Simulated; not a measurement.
# MgF2 (P4_2/mnm): P_F, q = +1, part 2 of 2

One charge state (+1) of a substitutional impurity in MgF2 (P4_2/mnm), run in a cell of 72 host atoms with 1 F taken out and 1 P put in.

Plane-wave PAW DFT, PBEsol; relaxation and single points of a defect supercell at fixed charge in a uniform background.

So far. Step 2 (Relaxation, PBEsol): Among the atoms that came to bonding distance: F66–P28 1.78 Å (from 3.35).

## 3. Single point

Level of this step: plane-wave PAW DFT, PBEsol; single point of a charged defect supercell on the structure relaxed with PBEsol; PAW set soft_1.

Defect states can disperse in a cell of this size, so the energy is taken again at a 2×2×2 shifted mesh, on the relaxed structure. This run also reports how far each state near the gap is spread, and the spin density at the nuclei.

The sampling is now a 2×2×2 shifted mesh.

Input file qp1_M1.point/input.yaml:

```yaml
crystal:
  checkpoint: "../qp1_M1.relax.run"
  host: checkpoint
total_charge: 1
basis:
  ecutwfc: 420
  xc_grid: 2
hamiltonian:
  xc: pbesol
  pseudopotentials: { kind: paw, paw: { folder: soft_1 }, xc_functional: pbe }
kpoints:
  mp_grid: { grid: [2, 2, 2], shift: [0.5, 0.5, 0.5] }
magnetization:
  spin_polarized: true
  initial_magnetization: 1
  spin_locking: { lock_magnetization: hard }
scf:
  occupations: { method: fermi_dirac, width: 0.01 }
  max_iter: 60
output:
  forces: true
  eigenvalues: true
  charged_corrections:
    epsilon: [2.03, 2.03, 2.06]
    static_epsilon: [5.73, 5.73, 4.84]
    defect_position: [0.401731, 0.598269, 0.5]
  eigenstates: { localisation: true }
  populations: true
  efg: {}
checkpoint:
  read: "../qp1_M1.relax.run"
  write: "../qp1_M1.point.run"
  compress: false
  write_wavefunctions: false
  write_every: 100000
```

Run with:

```
> dft run input.yaml --threads 4 --pin off --max-ram 15073MiB --backend cpu --events-out ev --progress --plain --runs-dir out
```

Numbers of over 12 decimals in the logs are rounded to 6 here.

Log:

```text
[...]
crystal.checkpoint: the structure is that of <dir>, a `relax` run, at its step 15: its result, under pbesol at a charge of 1 e; 72 atoms read, 0 with a starting moment; crystal.structure_sha256 for this input is
[...]
Crystal: 72 atoms, lattice volume = 791.292 Å³
Basis set: ecut = 420 eV, 15483 PW (Γ), exchange–correlation on 128×128×128 points (8 copies of the dense FFT grid, shifted against one another)
Bands: 359, of which v1, the nominal top of the filled ones, is band 287 counted from 1 (286 counted from 0)
Symmetry: 1 space group operations
[...]
k-points: 4 of 8 (time reversal used)
[...]
Stability of the state it starts from, as read at its close in the collinear treatment: not read negative (Ritz values of 1 − χ₀K, real part plus size of imaginary part, from 1.0 to 1.4, by its mixing steps under no symmetry); [...]
Starting moments: Σ|m| = 1 μB on 72 of 72 sites; this step starts from the density that it was given
[...]
iter 1 solved again at ethr=5.91e-8 eV; its pass at ethr=3.10e-3 eV (dr2=3.39e-4 eV) is discarded
[...]
SCF iter   5: F=-84369.227017 eV  HF=-84369.227017 eV  |F-HF|=4.22e-10  |Δ(HF+E_count)|=   2.21e-9  Δρ=2.34e-7 (↑2.05e-7 ↓2.34e-7)  dr2=8.25e-10  dr2_m=5.20e-11  M=1.000 μB ∫|m|=1.071 μB  ethr=1.15e-12  ⟨swp⟩=3.0  Hψ=6344  notcnv=0
SCF 1 converged in 5 iterations: F = -84369.227017 eV  dr2 = 8.25e-10
[...]
SCF converged after 5 iterations
Magnetization: 1.0000 μB (287.0000 up, 286.0000 down)
Absolute magnetization: 1.0715 μB (∫|ρ↑−ρ↓|, with the PAW one-centre terms)
[...]
Per-site moments (μB) at R_I (Å): [(1.1026374352901145e-5, 0.807938), (4.2343418204837735e-6, 0.815577), (0.000309473, 0.816670), [... 69 left out ...]
Free energy (F): -84369.227017 eV
[...]
Internal energy: -84369.227017 eV  (E = F + TS)
E sigma→0 (E₀):  -84369.227017 eV
Fermi energy:    6.040646 (↑ 6.574155, ↓ 6.040646) eV
[...]
--- Forces (eV/Å), atoms counted from 1 ---
  atom   1  Mg    -0.00028477     0.00006736    -0.00066949
  atom   2  Mg    -0.00031310     0.00035089    -0.00017080
  [... 6 atoms left out ...]
  atom   9  F     -0.00033084     0.00001965     0.00019771
  [... 5 atoms left out ...]
  atom  15  F     -0.00012871    -0.00040657    -0.00047132
  [... 9 atoms left out ...]
  atom  25  Mg    -0.00086747     0.00150984     0.00063628
  [... 2 atoms left out ...]
  atom  28  P      0.00072772    -0.00181813    -0.00237866
  atom  29  F      0.00019615     0.00021537    -0.00089559
  [... 5 atoms left out ...]
  atom  35  F     -0.00065884     0.00052697     0.00106812
  [... 12 atoms left out ...]
  atom  48  F     -0.00065499     0.00044260     0.00011666
  [... 13 atoms left out ...]
  atom  62  Mg     0.00032186    -0.00063218    -0.00061695
  [... 3 atoms left out ...]
  atom  66  F      0.00193202     0.00340413     0.00127730
  [... 1 atom left out ...]
  atom  68  Mg    -0.00036219    -0.00156560     0.00137591
  [... 4 atoms left out ...]
  max |Σ_I F_I| component: 1.63e-5 eV/Å
--- PAW observables at the nuclei: V_zz in 10²¹ V/m², potentials from the cell's mean, atoms counted from 1 ---
  [... 16 lines on atoms farther from the defect left out ...]
  atom   9  F  V_zz =    -4.818845   η = 0.4461   by run symmetry: allowed
            electrostatic potential = -735.677269 V   contact ρ = 3114.882244 e/Å³   contact ρ_s (e/Å³): all electrons +0.017079, valence +0.020530
  [... 10 lines on atoms farther from the defect left out ...]
  atom  15  F  V_zz =    -4.818919   η = 0.4461   by run symmetry: allowed
[...]
atom  25  Mg V_zz =    -2.969450   η = 0.3265   by run symmetry: allowed
[...]
atom  28  P  V_zz =   -31.828129   η = 0.8008   by run symmetry: allowed
[...]
atom  29  F  V_zz =    -4.455890   η = 0.2784   by run symmetry: allowed
[...]
atom  35  F  V_zz =    -4.452642   η = 0.2765   by run symmetry: allowed
[...]
atom  48  F  V_zz =    -4.965384   η = 0.1781   by run symmetry: allowed
[...]
atom  62  Mg V_zz =    +0.913746   η = 0.8302   by run symmetry: allowed
[...]
atom  66  F  V_zz =   +15.300561   η = 0.0462   by run symmetry: allowed
[...]
atom  68  Mg V_zz =    +0.914814   η = 0.8458   by run symmetry: allowed
[...]
F Makov-Payne    = n/a  (the rows are of the electrons' constant alone; dft place-levels tells what screens the charge)
[...]
--- Band table (eV; the first three rows and the last of 8) ---
[...]
[... further k-points left out ...]
--- Löwdin populations: 72 sites ---
  site symbol       q [e]    m [muB]
     0     Mg      8.3426     0.0001
     1     Mg      8.3417     0.0000
  [... 6 atoms left out ...]
     8      F      7.7703     0.0014
  [... 5 atoms left out ...]
    14      F      7.7703     0.0014
  [... 9 atoms left out ...]
    24     Mg      8.3899    -0.0042
  [... 2 atoms left out ...]
    27      P      5.1555     0.8468
    28      F      7.7694     0.0033
  [... 5 atoms left out ...]
    34      F      7.7693     0.0033
  [... 12 atoms left out ...]
    47      F      7.7743     0.0004
  [... 13 atoms left out ...]
    61     Mg      8.3775     0.0079
  [... 3 atoms left out ...]
    65      F      7.4861     0.0200
  [... 1 atom left out ...]
    67     Mg      8.3777     0.0077
  [... 4 atoms left out ...]
  spilling = 0.004380 (of n_electrons = 573.000000)
```

It took 3.4 min on 4 threads of Arm Neoverse V1, shared host; peak memory 5.3 GiB; 12 min of CPU time.

Under PBEsol at a 2×2×2 shifted mesh the largest force component on this structure is 0.00 eV/Å.

From eigenstates.tsv, first k-point; energies on the run's zero. The participation number counts the atoms that a state is spread over, of 72; bands count from 0.

```
spin  band  energy (eV)  occupation  participation  largest share on  share
down   280        2.089        1.00           22.2                F3   0.11
down   281        2.099        1.00           24.0               F39   0.11
down   282        2.131        1.00           26.4               F58   0.10
down   283        2.218        1.00           21.9               F24   0.08
down   284        2.326        1.00           28.5               F39   0.06
down   285        5.595        1.00            3.0               P28   0.56
down   286        6.487        0.00            2.5               P28   0.63
down   287        8.133        0.00            3.4               P28   0.51
down   288       10.006        0.00           65.0               P28   0.04
down   289       11.044        0.00           45.5              Mg44   0.05
down   290       11.203        0.00           54.6               F63   0.04
  up   281        2.095        1.00           24.9               F39   0.10
  up   282        2.124        1.00           25.8               F58   0.09
  up   283        2.215        1.00           21.5               F24   0.08
  up   284        2.321        1.00           28.5               F39   0.06
  up   285        5.132        1.00            2.5               P28   0.63
  up   286        5.357        1.00            3.0               P28   0.56
  up   287        7.788        0.00            3.2               P28   0.53
  up   288        9.979        0.00           65.8               F66   0.03
  up   289       11.029        0.00           44.7               F66   0.05
  up   290       11.186        0.00           54.9               F63   0.04
  up   291       11.276        0.00           55.2               F72   0.04
```

Under PBEsol at the first k-point of a 2×2×2 shifted mesh, the highest filled state is spin down, spread over 3 of 72 atoms, and the lowest empty one, 0.89 eV above it, is spin down, spread over 2 of 72 atoms.

Löwdin populations of the atoms near the centre, and their excess over far atoms of the same element, which can also hold differences between inequivalent host sites (the log counts sites from 0):

```
atom  distance from the centre (Å)  electrons  excess
 P28                          0.77      5.155       -
Mg62                          2.26      8.378   0.035
Mg68                          2.26      8.378   0.035
Mg25                          2.42      8.390   0.048
 F66                          2.54      7.486  -0.288
 F48                          2.69      7.774   0.000
  F9                          2.79      7.770  -0.004
 F15                          2.79      7.770  -0.004
```

The largest moments in the atoms' spheres: P28 0.20, F66 0.02, F34 0.02, F22 0.02, F33 0.02, F65 0.02 μB.

Isotropic hyperfine couplings from the contact spin densities (Fermi contact term with core polarisation, no dipolar part), the largest:

```
atom  isotope  distance from the centre (Å)  contact spin density (e/Å³)  A (MHz)
 F34      19F                          3.01                        0.207    128.9
 F22      19F                          3.00                        0.206    128.4
 F65      19F                          3.02                        0.123     76.7
 F71      19F                          3.03                        0.121     75.3
 F33      19F                          3.14                       0.0972     60.6
 F27      19F                          3.14                       0.0946     59.0
 P28      31P                          0.77                        0.141     37.8
 F48      19F                          2.69                      -0.0305    -19.0
 F35      19F                          2.85                       0.0284     17.7
 F29      19F                          2.84                       0.0279     17.4
```

From the caveats of place-levels on the PBEsol run of this state at a 2×2×2 shifted mesh, each cut to its opening words:

- charge +1 (1 μB): its displacements don't fall off away from the defect: farther atoms stand 0.062 Å off the host's places
- charge +1 (1 μB): flagged: stability check not made

## 4. What came out

```json
{
  "charge": "+1",
  "total moment": "1.00 μB, locked in the input",
  "energy gained in the first finished relaxation of this state as set up": "5.73 eV, from the randomly displaced start",
  "largest displacement from the ideal sites": "0.81 Å",
  "neighbours of P28": "F 1.78, Mg 2.33, Mg 2.54, Mg 2.54, F 2.71, F 2.72, F 2.75, F 2.75 Å",
  "correction by place-levels, image charge and alignment (PBEsol)": "0.52 eV",
  "move of P28 off its site": "0.77 Å",
  "highest filled state at the first k-point": "spin down, spread over 3 of 72 atoms",
  "lowest empty state at the first k-point": "0.89 eV above it, spin down, spread over 2 of 72 atoms",
  "largest contact hyperfine coupling": "129 MHz (19F, F34)"
}
```

**Reading.** At charge +1 the cell relaxes by 5.73 eV from its start (a figure that depends in part on that start) in its first finished relaxation; after the last one (PBEsol) atoms stand up to 0.81 Å from the ideal sites; at the first k-point the highest filled state is spread over 3 of 72 atoms and the lowest empty one lies 0.89 eV above it. place-levels (PBEsol) holds charge +1 at 1 μB (lowest) and 3 μB (0.14 eV over the lowest), and puts (+1/0) at 3.32 eV above the valence top, with a gap of 6.89 eV. The energy fell by 5.730 eV from the randomly displaced start; against the sites as typed, F66 ends farthest off, by 0.81 Å, once the mean shift is taken out. P28 ends 0.77 Å from where it was put, so the defect's name tells the start alone. Against a neutral run at the same places, place-levels reads the difference in charge as narrow (1.33 Å where it is widest against the cell, wide from 1.59 Å); the carrier so read can be that of either run. What this leaves open: PBEsol makes the gap too small and tends to spread out bound carriers.

[Logs are printed without paths, hosts, clocks, repeated set-up lines and the standing remarks that a program may print on its own settings, such as how far it seeks lower states.]

[Hosts, paths, dates, database ids (printed as entryN), source tags and the programs' standing remarks are cut or masked in the printed files.]

[A defect's name tells the site on which it was built; relaxed atoms can leave that site.]

[For some hosts the program warned that the k-mesh of the response run may be too coarse for force constants and the static dielectric constant; such warnings are not shown here.]
